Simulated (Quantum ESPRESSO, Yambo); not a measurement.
# Sr2TaGaO6 (I4/m): G0W0 with Yambo, start to end, part 2 of 3

Aim: the G0W0 gap of Sr2TaGaO6 (I4/m) on LDA, step by step.

Quantum ESPRESSO 7.5 and Yambo 5.3.0; LDA and many-body steps on it, plane waves. Known limits of the many-body steps: not at the basis limit; no spin-orbit coupling.

So far. Step 2 (Ground state): The gap is direct, at Γ.

## Step 3: Bands along the symmetry lines

Level of this step: DFT, LDA, plane waves, norm-conserving pseudopotentials (Quantum ESPRESSO).

Levels along a band path, at the cheap level, show where the edges lie and whether the meshes to come will hold them.

File pw.in:

```
&control
  calculation = 'bands'
  prefix = 'x'
  outdir = 'o'
  pseudo_dir = 'pseudo'
/
&system
  ibrav = 0
  nat = 10
  ntyp = 4
  ecutwfc = 104.0
  nbnd = 51
  force_symmorphic = .true.
/
&electrons
  conv_thr = 1e-9
  electron_maxstep = 80
  diago_full_acc = .true.
  diago_thr_init = 5e-6
/
ATOMIC_SPECIES
  Sr 87.62 Sr.upf
  Ta 180.95 Ta.upf
  Ga 69.723 Ga.upf
  O 15.999 O.upf
CELL_PARAMETERS angstrom
  -2.7876950000 2.7876950000 3.9474500000
  2.7876950000 -2.7876950000 3.9474500000
  2.7876950000 2.7876950000 -3.9474500000
ATOMIC_POSITIONS crystal
  Sr 0.7500000000 0.2500000000 0.5000000000
  Sr 0.2500000000 0.7500000000 0.5000000000
  Ta 0.5000000000 0.5000000000 0.0000000000
  Ga 0.0000000000 0.0000000000 0.0000000000
  O 0.2499000000 0.2499000000 0.0000000000
  O 0.7501000000 0.7501000000 0.0000000000
  O 0.2327000000 0.2671000000 0.4998000000
  O 0.2671000000 0.7673000000 0.0344000000
  O 0.7673000000 0.7329000000 0.5002000000
  O 0.7329000000 0.2327000000 0.9656000000
K_POINTS crystal
  76
  0.00000000 0.00000000 0.00000000 1
  0.00000000 0.00000000 0.06250000 1
  0.00000000 0.00000000 0.12500000 1
  0.00000000 0.00000000 0.18750000 1
  0.00000000 0.00000000 0.25000000 1
  0.00000000 0.00000000 0.31250000 1
  0.00000000 0.00000000 0.37500000 1
  0.00000000 0.00000000 0.43750000 1
  0.00000000 0.00000000 0.50000000 1
  0.03125000 0.03125000 0.46875000 1
  0.06250000 0.06250000 0.43750000 1
  0.09375000 0.09375000 0.40625000 1
  0.12500000 0.12500000 0.37500000 1
  0.15625000 0.15625000 0.34375000 1
  0.18750000 0.18750000 0.31250000 1
  0.21875000 0.21875000 0.28125000 1
  0.25000000 0.25000000 0.25000000 1
  0.21875000 0.28125000 0.21875000 1
  0.18750000 0.31250000 0.18750000 1
  0.15625000 0.34375000 0.15625000 1
  0.12500000 0.37500000 0.12500000 1
  0.09375000 0.40625000 0.09375000 1
  0.06250000 0.43750000 0.06250000 1
  0.03125000 0.46875000 0.03125000 1
  0.00000000 0.50000000 0.00000000 1
  0.00000000 0.43750000 0.00000000 1
  0.00000000 0.37500000 0.00000000 1
  0.00000000 0.31250000 0.00000000 1
  0.00000000 0.25000000 0.00000000 1
  0.00000000 0.18750000 0.00000000 1
  0.00000000 0.12500000 0.00000000 1
  0.00000000 0.06250000 0.00000000 1
  0.00000000 0.00000000 0.00000000 1
  0.06250000 0.06250000 -0.06250000 1
  0.12500000 0.12500000 -0.12500000 1
  0.18750000 0.18750000 -0.18750000 1
  0.25000000 0.25000000 -0.25000000 1
  0.31250000 0.31250000 -0.31250000 1
  0.37500000 0.37500000 -0.37500000 1
  0.43750000 0.43750000 -0.43750000 1
  0.50000000 0.50000000 -0.50000000 1
  0.48433502 0.51566498 -0.48433502 1
  0.46867003 0.53132997 -0.46867003 1
  0.45300505 0.54699495 -0.45300505 1
  0.43734007 0.56265993 -0.43734007 1
  0.42167508 0.57832492 -0.42167508 1
  0.40601010 0.59398990 -0.40601010 1
  0.39034511 0.60965489 -0.39034511 1
  0.37468013 0.62531987 -0.37468013 1
  -0.37468013 0.37468013 0.37468013 1
  -0.32784511 0.32784511 0.32784511 1
  -0.28101010 0.28101010 0.28101010 1
  -0.23417508 0.23417508 0.23417508 1
  -0.18734007 0.18734007 0.18734007 1
  -0.14050505 0.14050505 0.14050505 1
  -0.09367003 0.09367003 0.09367003 1
  -0.04683502 0.04683502 0.04683502 1
  0.00000000 0.00000000 0.00000000 1
  -0.00000000 0.00000000 0.50000000 1
  -0.03117003 0.03117003 0.50000000 1
  -0.06234007 0.06234007 0.50000000 1
  -0.09351010 0.09351010 0.50000000 1
  -0.12468013 0.12468013 0.50000000 1
  -0.15585016 0.15585016 0.50000000 1
  -0.18702020 0.18702020 0.50000000 1
  -0.21819023 0.21819023 0.50000000 1
  -0.24936026 0.24936026 0.50000000 1
  0.50000000 0.50000000 -0.24936026 1
  0.50000000 0.50000000 -0.28069023 1
  0.50000000 0.50000000 -0.31202020 1
  0.50000000 0.50000000 -0.34335016 1
  0.50000000 0.50000000 -0.37468013 1
  0.50000000 0.50000000 -0.40601010 1
  0.50000000 0.50000000 -0.43734007 1
  0.50000000 0.50000000 -0.46867003 1
  0.50000000 0.50000000 -0.50000000 1
```

On the command line:

```
> OMP_NUM_THREADS=1 mpirun -n 8 pw.x -nk 8 -in pw.in > pw.out
```

Output:

```text
[banner, memory and clock lines left out]
Program PWSCF v.7.5 starts

     Atomic positions and unit cell read from directory:
     o/x.save/

     Message from routine setup:
     using ibrav=0 with symmetry is DISCOURAGED, use correct ibrav instead

     G-vector sticks info

     bravais-lattice index     =            0
     lattice parameter (alat)  =      10.5427  a.u.
     unit-cell volume          =     828.0637 (a.u.)^3
     number of atoms/cell      =           10
     number of atomic types    =            4
     number of electrons       =        90.00
     number of Kohn-Sham states=           51
     kinetic-energy cutoff     =     104.0000  Ry
     charge density cutoff     =     416.0000  Ry
     Exchange-correlation= SLA  PW   NOGX NOGC
                           (   1   4   0   0   0   0   0)

     celldm(1)=  10.542716  celldm(2)=   0.000000  celldm(3)=   0.000000
     celldm(4)=   0.000000  celldm(5)=   0.000000  celldm(6)=   0.000000

     crystal axes: (cart. coord. in units of alat)
               a(1) = (  -0.499680   0.499680   0.707560 )
               a(2) = (   0.499680  -0.499680   0.707560 )
               a(3) = (   0.499680   0.499680  -0.707560 )

     reciprocal axes: (cart. coord. in units 2 pi/alat)
               b(1) = ( -0.000000  1.000641  0.706654 )
               b(2) = (  1.000641 -0.000000  0.706654 )
               b(3) = (  1.000641  1.000641  0.000000 )
     Pseudo is Norm-conserving + core correction, Zval = 10.0
     Generated using ONCVPSP code by D. R. Hamann
     Using radial grid of 1812 points,  6 beta functions with:
     Pseudo is Norm-conserving + core correction, Zval = 13.0
     Generated using ONCVPSP code by D. R. Hamann
     Using radial grid of 1432 points,  8 beta functions with:
     Pseudo is Norm-conserving + core correction, Zval = 21.0
     Generated using ONCVPSP code by D. R. Hamann
     Using radial grid of 1858 points,  6 beta functions with:
     Pseudo is Norm-conserving + core correction, Zval =  6.0
     Generated using ONCVPSP code by D. R. Hamann
     Using radial grid of  926 points,  5 beta functions with:
     Sr               10.00    87.62000     Sr( 1.00)
     Ta               13.00   180.95000     Ta( 1.00)
     Ga               21.00    69.72300     Ga( 1.00)
     O                 6.00    15.99900     O ( 1.00)

      8 Sym. Ops., with inversion, found

   Cartesian axes

     site n.     atom                  positions (alat units)
         1        Sr     tau(   1) = (   0.0000000   0.4996796   0.3537798  )
         2        Sr     tau(   2) = (   0.4996796  -0.0000000   0.3537798  )
         3        Ta     tau(   3) = (   0.0000000   0.0000000   0.7075596  )
         4        Ga     tau(   4) = (   0.0000000   0.0000000   0.0000000  )
         5        O      tau(   5) = (  -0.0000000   0.0000000   0.3536383  )
         6        O      tau(   6) = (   0.0000000  -0.0000000   1.0614809  )
         7        O      tau(   7) = (   0.2669289   0.2325509   0.0000000  )
         8        O      tau(   8) = (   0.2671287  -0.2327508   0.7075596  )
         9        O      tau(   9) = (   0.2327508   0.2671287   0.7075596  )
        10        O      tau(  10) = (   0.2325509   0.7324304  -0.0000000  )

     number of k points=    76
                       cart. coord. in units 2pi/alat
        k(    1) = (   0.0000000   0.0000000   0.0000000), wk =   0.0263158
        k(    2) = (   0.0625401   0.0625401   0.0000000), wk =   0.0263158
        k(    3) = (   0.1250801   0.1250801   0.0000000), wk =   0.0263158
[...]
[... 64 further rows ...]
        k(   75) = (   0.0313501   0.0313501   0.7066543), wk =   0.0263158
        k(   76) = (   0.0000000   0.0000000   0.7066543), wk =   0.0263158

     Dense  grid:   118925 G-vectors     FFT dimensions: (  72,  72,  72)

     The potential is recalculated from file :
     o/x.save/charge-density

     Starting wfcs are   57 randomized atomic wfcs

     Band Structure Calculation

     End of band structure calculation

          k = 0.0000 0.0000 0.0000 ( 14841 PWs)   bands (ev):

  -130.5158 -81.7384 -81.7384 -81.7381 -57.1445 -23.7872 -23.7816 -23.7816
   -22.4391 -22.3819  -7.4526  -6.3848  -6.3409  -5.8051  -5.8051  -5.7985
    -4.7456  -4.7456  -4.6718  -4.4648  -4.4462  -4.4462  -2.6204  -2.6203
[...]
15.1468  15.3264  15.5149

          k = 0.0625 0.0625 0.0000 ( 14837 PWs)   bands (ev):

[...]
15.2425  15.3914  15.5796

          k = 0.1251 0.1251 0.0000 ( 14792 PWs)   bands (ev):

[...]
15.4981  15.5823  15.7665

[...]
k = 0.5003-0.0000 0.3533 ( 14902 PWs)   bands (ev):

[...]
k = 0.4378-0.0000 0.3092 ( 14834 PWs)   bands (ev):

[...]
k = 0.3752-0.0000 0.2650 ( 14834 PWs)   bands (ev):

[...]
k =-0.0000-0.0000 0.4417 ( 14836 PWs)   bands (ev):

[...]
k = 0.4687-0.0000-0.0000 ( 14841 PWs)   bands (ev):

[...]
k = 0.3749-0.0000 0.0000 ( 14825 PWs)   bands (ev):

[...]
k = 0.1875-0.0000-0.0000 ( 14799 PWs)   bands (ev):

[...]
k = 0.0937-0.0000 0.0000 ( 14843 PWs)   bands (ev):

[...]
k = 0.5315 0.4691-0.0000 ( 14832 PWs)   bands (ev):

[...]
k = 0.6251 0.3756-0.0000 ( 14842 PWs)   bands (ev):

[...]
k = 0.7498 0.2508-0.0000 ( 14830 PWs)   bands (ev):

[...]
k = 0.0314 0.0314 0.7067 ( 14828 PWs)   bands (ev):

[...]
15.2455  17.1662  17.2291

          k = 0.0000 0.0000 0.7067 ( 14836 PWs)   bands (ev):

[...]
6.9266   6.9288   7.0039   7.0240   7.9022   8.1446   8.4715   8.4715
     8.5278   8.5278   9.1120   9.1120   9.9504  14.2253  15.1958  15.2456
    15.2456  17.1562  17.2131

     XML data file, pseudopotentials, collected wavefunctions
```

It took 55 s on 8 MPI ranks of Arm Neoverse V2, shared host; peak memory 1.4 GiB; 7.3 min of CPU time.

This step gave:

| Item | Value |
| --- | --- |
| gap | 3.987 eV |
| k of the valence top | 0, 0, 0 |
| k of the conduction bottom | 0, 0, 0 |
| least direct gap | 3.987 eV |

The gap is 3.987 eV, as in the run before at this level.

The electronic bands at the labelled points (eV, zero at the top of the highest filled band):

| point | band 42 | band 43 | band 44 | band 45 | band 46 | band 47 | band 48 | band 49 |
| --- | --- | --- | --- | --- | --- | --- | --- | --- |
| Γ | -0.58 | -0.08 | 0.00 | 0.00 | 3.99 | 3.99 | 4.02 | 5.11 |
| halfway | -0.89 | -0.55 | -0.54 | -0.03 | 4.07 | 4.58 | 4.60 | 5.94 |
| X | -1.43 | -0.97 | -0.96 | -0.06 | 4.17 | 4.80 | 5.19 | 5.52 |
| halfway | -1.13 | -1.07 | -1.05 | -0.18 | 4.30 | 4.94 | 5.01 | 5.69 |
| P | -1.45 | -1.19 | -0.54 | -0.54 | 4.63 | 4.63 | 5.03 | 5.98 |
| halfway | -0.94 | -0.70 | -0.60 | -0.55 | 4.53 | 4.54 | 4.82 | 6.46 |
| N | -0.64 | -0.55 | -0.47 | -0.44 | 4.38 | 4.44 | 4.51 | 7.15 |
| halfway | -0.53 | -0.39 | -0.36 | -0.20 | 4.21 | 4.26 | 4.30 | 6.02 |
| Γ | -0.58 | -0.08 | 0.00 | 0.00 | 3.99 | 3.99 | 4.02 | 5.11 |
| halfway | -0.88 | -0.54 | -0.54 | -0.07 | 4.09 | 4.60 | 4.60 | 5.93 |
| M | -1.51 | -0.93 | -0.93 | -0.09 | 4.18 | 5.15 | 5.20 | 5.20 |
| halfway | -1.35 | -1.09 | -0.89 | -0.14 | 4.24 | 5.14 | 5.16 | 5.32 |
| S | -1.11 | -1.05 | -0.77 | -0.29 | 4.34 | 4.99 | 5.04 | 5.75 |
| jump to S0 | -1.11 | -1.05 | -0.77 | -0.29 | 4.34 | 4.99 | 5.04 | 5.75 |
| halfway | -0.62 | -0.44 | -0.44 | -0.25 | 4.33 | 4.37 | 4.45 | 6.30 |
| Γ | -0.58 | -0.08 | 0.00 | 0.00 | 3.99 | 3.99 | 4.02 | 5.11 |
| jump to X | -1.43 | -0.97 | -0.96 | -0.06 | 4.17 | 4.80 | 5.19 | 5.52 |
| halfway | -1.13 | -1.09 | -0.98 | -0.18 | 4.29 | 4.84 | 5.20 | 5.60 |
| R | -1.42 | -1.18 | -0.54 | -0.52 | 4.60 | 4.62 | 5.20 | 5.84 |
| jump to G | -1.42 | -1.18 | -0.54 | -0.52 | 4.60 | 4.62 | 5.20 | 5.84 |
| halfway | -1.09 | -1.07 | -1.02 | -0.20 | 4.30 | 5.01 | 5.20 | 5.45 |
| M | -1.51 | -0.93 | -0.93 | -0.09 | 4.18 | 5.15 | 5.20 | 5.20 |

## Step 4: Empty states on the mesh, 4×4×4 mesh, 112 bands

The sums over transitions need many empty states on a uniform mesh; this step solves for them.

File pw.in:

```
&control
  calculation = 'nscf'
  prefix = 'x'
  outdir = 'o'
  pseudo_dir = 'pseudo'
/
&system
  ibrav = 0
  nat = 10
  ntyp = 4
  ecutwfc = 104.0
  nbnd = 112
  force_symmorphic = .true.
/
&electrons
  conv_thr = 1e-9
  electron_maxstep = 80
  diago_full_acc = .true.
  diago_thr_init = 5e-6
/
ATOMIC_SPECIES
  Sr 87.62 Sr.upf
  Ta 180.95 Ta.upf
  Ga 69.723 Ga.upf
  O 15.999 O.upf
CELL_PARAMETERS angstrom
  -2.7876950000 2.7876950000 3.9474500000
  2.7876950000 -2.7876950000 3.9474500000
  2.7876950000 2.7876950000 -3.9474500000
ATOMIC_POSITIONS crystal
  Sr 0.7500000000 0.2500000000 0.5000000000
  Sr 0.2500000000 0.7500000000 0.5000000000
  Ta 0.5000000000 0.5000000000 0.0000000000
  Ga 0.0000000000 0.0000000000 0.0000000000
  O 0.2499000000 0.2499000000 0.0000000000
  O 0.7501000000 0.7501000000 0.0000000000
  O 0.2327000000 0.2671000000 0.4998000000
  O 0.2671000000 0.7673000000 0.0344000000
  O 0.7673000000 0.7329000000 0.5002000000
  O 0.7329000000 0.2327000000 0.9656000000
K_POINTS automatic
  4 4 4 0 0 0
```

On the command line:

```
> OMP_NUM_THREADS=1 mpirun -n 8 pw.x -nk 4 -in pw.in > pw.out
```

Output:

```text
[banner, memory and clock lines left out]
Program PWSCF v.7.5 starts

     Atomic positions and unit cell read from directory:
     o/x.save/

     Message from routine setup:
     using ibrav=0 with symmetry is DISCOURAGED, use correct ibrav instead

     bravais-lattice index     =            0
     lattice parameter (alat)  =      10.5427  a.u.
     unit-cell volume          =     828.0637 (a.u.)^3
     number of atoms/cell      =           10
     number of atomic types    =            4
     number of electrons       =        90.00
     number of Kohn-Sham states=          112
     kinetic-energy cutoff     =     104.0000  Ry
     charge density cutoff     =     416.0000  Ry
     Exchange-correlation= SLA  PW   NOGX NOGC
                           (   1   4   0   0   0   0   0)

     celldm(1)=  10.542716  celldm(2)=   0.000000  celldm(3)=   0.000000
     celldm(4)=   0.000000  celldm(5)=   0.000000  celldm(6)=   0.000000

     crystal axes: (cart. coord. in units of alat)
               a(1) = (  -0.499680   0.499680   0.707560 )
               a(2) = (   0.499680  -0.499680   0.707560 )
               a(3) = (   0.499680   0.499680  -0.707560 )

     reciprocal axes: (cart. coord. in units 2 pi/alat)
               b(1) = ( -0.000000  1.000641  0.706654 )
               b(2) = (  1.000641 -0.000000  0.706654 )
               b(3) = (  1.000641  1.000641  0.000000 )
     Pseudo is Norm-conserving + core correction, Zval = 10.0
     Generated using ONCVPSP code by D. R. Hamann
     Using radial grid of 1812 points,  6 beta functions with:
     Pseudo is Norm-conserving + core correction, Zval = 13.0
     Generated using ONCVPSP code by D. R. Hamann
     Using radial grid of 1432 points,  8 beta functions with:
     Pseudo is Norm-conserving + core correction, Zval = 21.0
     Generated using ONCVPSP code by D. R. Hamann
     Using radial grid of 1858 points,  6 beta functions with:
     Pseudo is Norm-conserving + core correction, Zval =  6.0
     Generated using ONCVPSP code by D. R. Hamann
     Using radial grid of  926 points,  5 beta functions with:
     Sr               10.00    87.62000     Sr( 1.00)
     Ta               13.00   180.95000     Ta( 1.00)
     Ga               21.00    69.72300     Ga( 1.00)
     O                 6.00    15.99900     O ( 1.00)

      8 Sym. Ops., with inversion, found

   Cartesian axes

     site n.     atom                  positions (alat units)
         1        Sr     tau(   1) = (   0.0000000   0.4996796   0.3537798  )
         2        Sr     tau(   2) = (   0.4996796  -0.0000000   0.3537798  )
         3        Ta     tau(   3) = (   0.0000000   0.0000000   0.7075596  )
         4        Ga     tau(   4) = (   0.0000000   0.0000000   0.0000000  )
         5        O      tau(   5) = (  -0.0000000   0.0000000   0.3536383  )
         6        O      tau(   6) = (   0.0000000  -0.0000000   1.0614809  )
         7        O      tau(   7) = (   0.2669289   0.2325509   0.0000000  )
         8        O      tau(   8) = (   0.2671287  -0.2327508   0.7075596  )
         9        O      tau(   9) = (   0.2327508   0.2671287   0.7075596  )
        10        O      tau(  10) = (   0.2325509   0.7324304  -0.0000000  )

     number of k points=    14
                       cart. coord. in units 2pi/alat
        k(    1) = (   0.0000000   0.0000000   0.0000000), wk =   0.0312500
        k(    2) = (   0.2501603   0.2501603   0.0000000), wk =   0.1250000
        k(    3) = (  -0.5003206  -0.5003206   0.0000000), wk =   0.0625000
[...]
k(   13) = (  -1.0006412  -1.0006412  -0.7066543), wk =   0.0312500
        k(   14) = (   0.2501603   0.5003206  -0.1766636), wk =   0.2500000

     Dense  grid:   118925 G-vectors     FFT dimensions: (  72,  72,  72)

     The potential is recalculated from file :
     o/x.save/charge-density

     Starting wfcs are   57 randomized atomic wfcs +   55 random wfcs

     Band Structure Calculation

     End of band structure calculation

          k = 0.0000 0.0000 0.0000 ( 14841 PWs)   bands (ev):

  -130.5158 -81.7384 -81.7384 -81.7381 -57.1445 -23.7872 -23.7816 -23.7816
   -22.4391 -22.3819  -7.4526  -6.3848  -6.3409  -5.8051  -5.8051  -5.7985
    -4.7456  -4.7456  -4.6718  -4.4648  -4.4462  -4.4462  -2.6204  -2.6203
[...]
k = 0.2502 0.2502 0.0000 ( 14812 PWs)   bands (ev):

[...]
k =-0.5003-0.5003 0.0000 ( 14820 PWs)   bands (ev):

[...]
37.2773  37.4235  37.5649  38.2235  38.6192  39.0068  39.9753  40.1595
    40.3852  40.5094  40.7012  42.1222  43.1035  43.4027  43.6591  43.7522

          k = 0.2502-0.0000 0.1767 ( 14814 PWs)   bands (ev):

     [... further k-points ...]

     highest occupied, lowest unoccupied level (ev):    10.0413   14.0285

     XML data file, pseudopotentials, collected wavefunctions
```

Elapsed: 33 s, on 8 MPI ranks; peak memory 1.2 GiB; 4.4 min of CPU time.

Numbers from this step:

- gap: 3.987 eV
- k of the valence top: 0, 0, 0
- k of the conduction bottom: 0, 0, 0
- least direct gap: 3.987 eV
- k points computed: 14
- lowest point of the top converged band, above the valence top: 32.44 eV

On this mesh the gap is 3.987 eV.

(Continued in part 3 of 3.)

[Paths, hosts, dates, memory and timing lines, banners, echoed tables and standing remarks are left out of the program output.]

[Logs are printed without paths, hosts, clocks, repeated set-up lines and the standing remarks that a program may print on its own settings, such as how far it seeks lower states.]

[Runs of the session that timed out or met a known fault of the program may be left out.]

[Hosts, paths, dates, database ids (printed as entryN), source tags and the programs' standing remarks are cut or masked in the printed files.]
